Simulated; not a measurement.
The system is MgTiMnO4, space group Cm.

```cif
data_structure
_symmetry_space_group_name_H-M 'P 1'
_symmetry_Int_Tables_number 1
_cell_length_a 11.5963
_cell_length_b 11.0551
_cell_length_c 5.0304
_cell_angle_alpha 109.745
_cell_angle_beta 108.788
_cell_angle_gamma 17.573
_cell_volume 183.26
loop_
_atom_site_label
_atom_site_type_symbol
_atom_site_fract_x
_atom_site_fract_y
_atom_site_fract_z
_atom_site_occupancy
Mg1 Mg 0.00000 0.61847 0.37204 1
Mg2 Mg 0.50000 0.61847 0.37204 1
Ti3 Ti 0.00000 0.26066 0.88677 1
Ti4 Ti 0.50000 0.26066 0.88677 1
Mn5 Mn 0.00000 0.98380 0.83739 1
Mn6 Mn 0.50000 0.98380 0.83739 1
O7 O 0.00000 0.09122 0.58197 1
O8 O 0.50000 0.09122 0.58197 1
O9 O 0.00000 0.19660 0.16829 1
O10 O 0.50000 0.19660 0.16829 1
O11 O 0.00000 0.45202 0.03731 1
O12 O 0.50000 0.45202 0.03731 1
O13 O 0.00000 0.77818 0.73528 1
O14 O 0.50000 0.77818 0.73528 1
```

Level of theory: PBEsol with U = 3.9 eV on Ti d and U = 5.2 eV on Mn d; plane-wave spin-polarised DFT, collinear, default PAW files, self-consistent single point. Settings: cutoff 420 eV, 4×8×6 k-mesh, Fermi-Dirac occupations, smearing width 0.1 eV, search for lower states off, initial order antiferro q=(1/2,1/2,0) +-+-, supercell matrix ([2, 0, 0], [1, 1, 0], [0, 0, 1]), start orbitals matrices of the lowest run so far, starting moments on Mn and Ti, summing to 0 μB. Functional: PBEsol with U = 3.9 eV on Ti d and U = 5.2 eV on Mn d. The cell is a computed entry of a database, at its computed volume; whether it is the phase that this substance takes at low temperature was not checked, so the results belong to this structure alone. The program's own search for lower states was off in the run that this rests on.

Question: Predict the site moment.

Opposed moments of equal size cancel, so the cell has no net moment. Symmetry leaves 7 kinds of site among the 14 atoms, and equivalent atoms carry values of equal size. Of the site moment by atom, the largest in size is 4.04 μB, on Mn5.

Site moment by atom:

```csv
atom,site moment (μB)
Mg1,0.00
Mg2,0.00
Ti3,0.00
Ti4,0.00
Mn5,4.04
Mn6,-4.04
O7,0.02
O8,-0.02
O9,0.02
O10,-0.02
O11,-0.05
O12,0.05
O13,0.02
O14,-0.02
```

Cost of the run (SCF, PBEsol+U, spin-polarised, MgTiMnO4, 14 atoms, k-mesh 4×8×6, cutoff 420 eV): 94 s of wall time on 4 threads of Arm Neoverse N1, shared host.

[Logs and program files are shortened in this print: banners, set-up blocks, solver, clock and traceback lines can be left out without a mark of their own.]

[Logs are printed without paths, hosts, clocks, repeated set-up lines and the standing remarks that a program may print on its own settings, such as how far it seeks lower states.]

[Hosts, paths, dates, database ids (printed as entryN), source tags and the programs' standing remarks are cut or masked in the printed files.]

[Where a cell is said to come from a database of computed structures, the database is the Materials Project.]
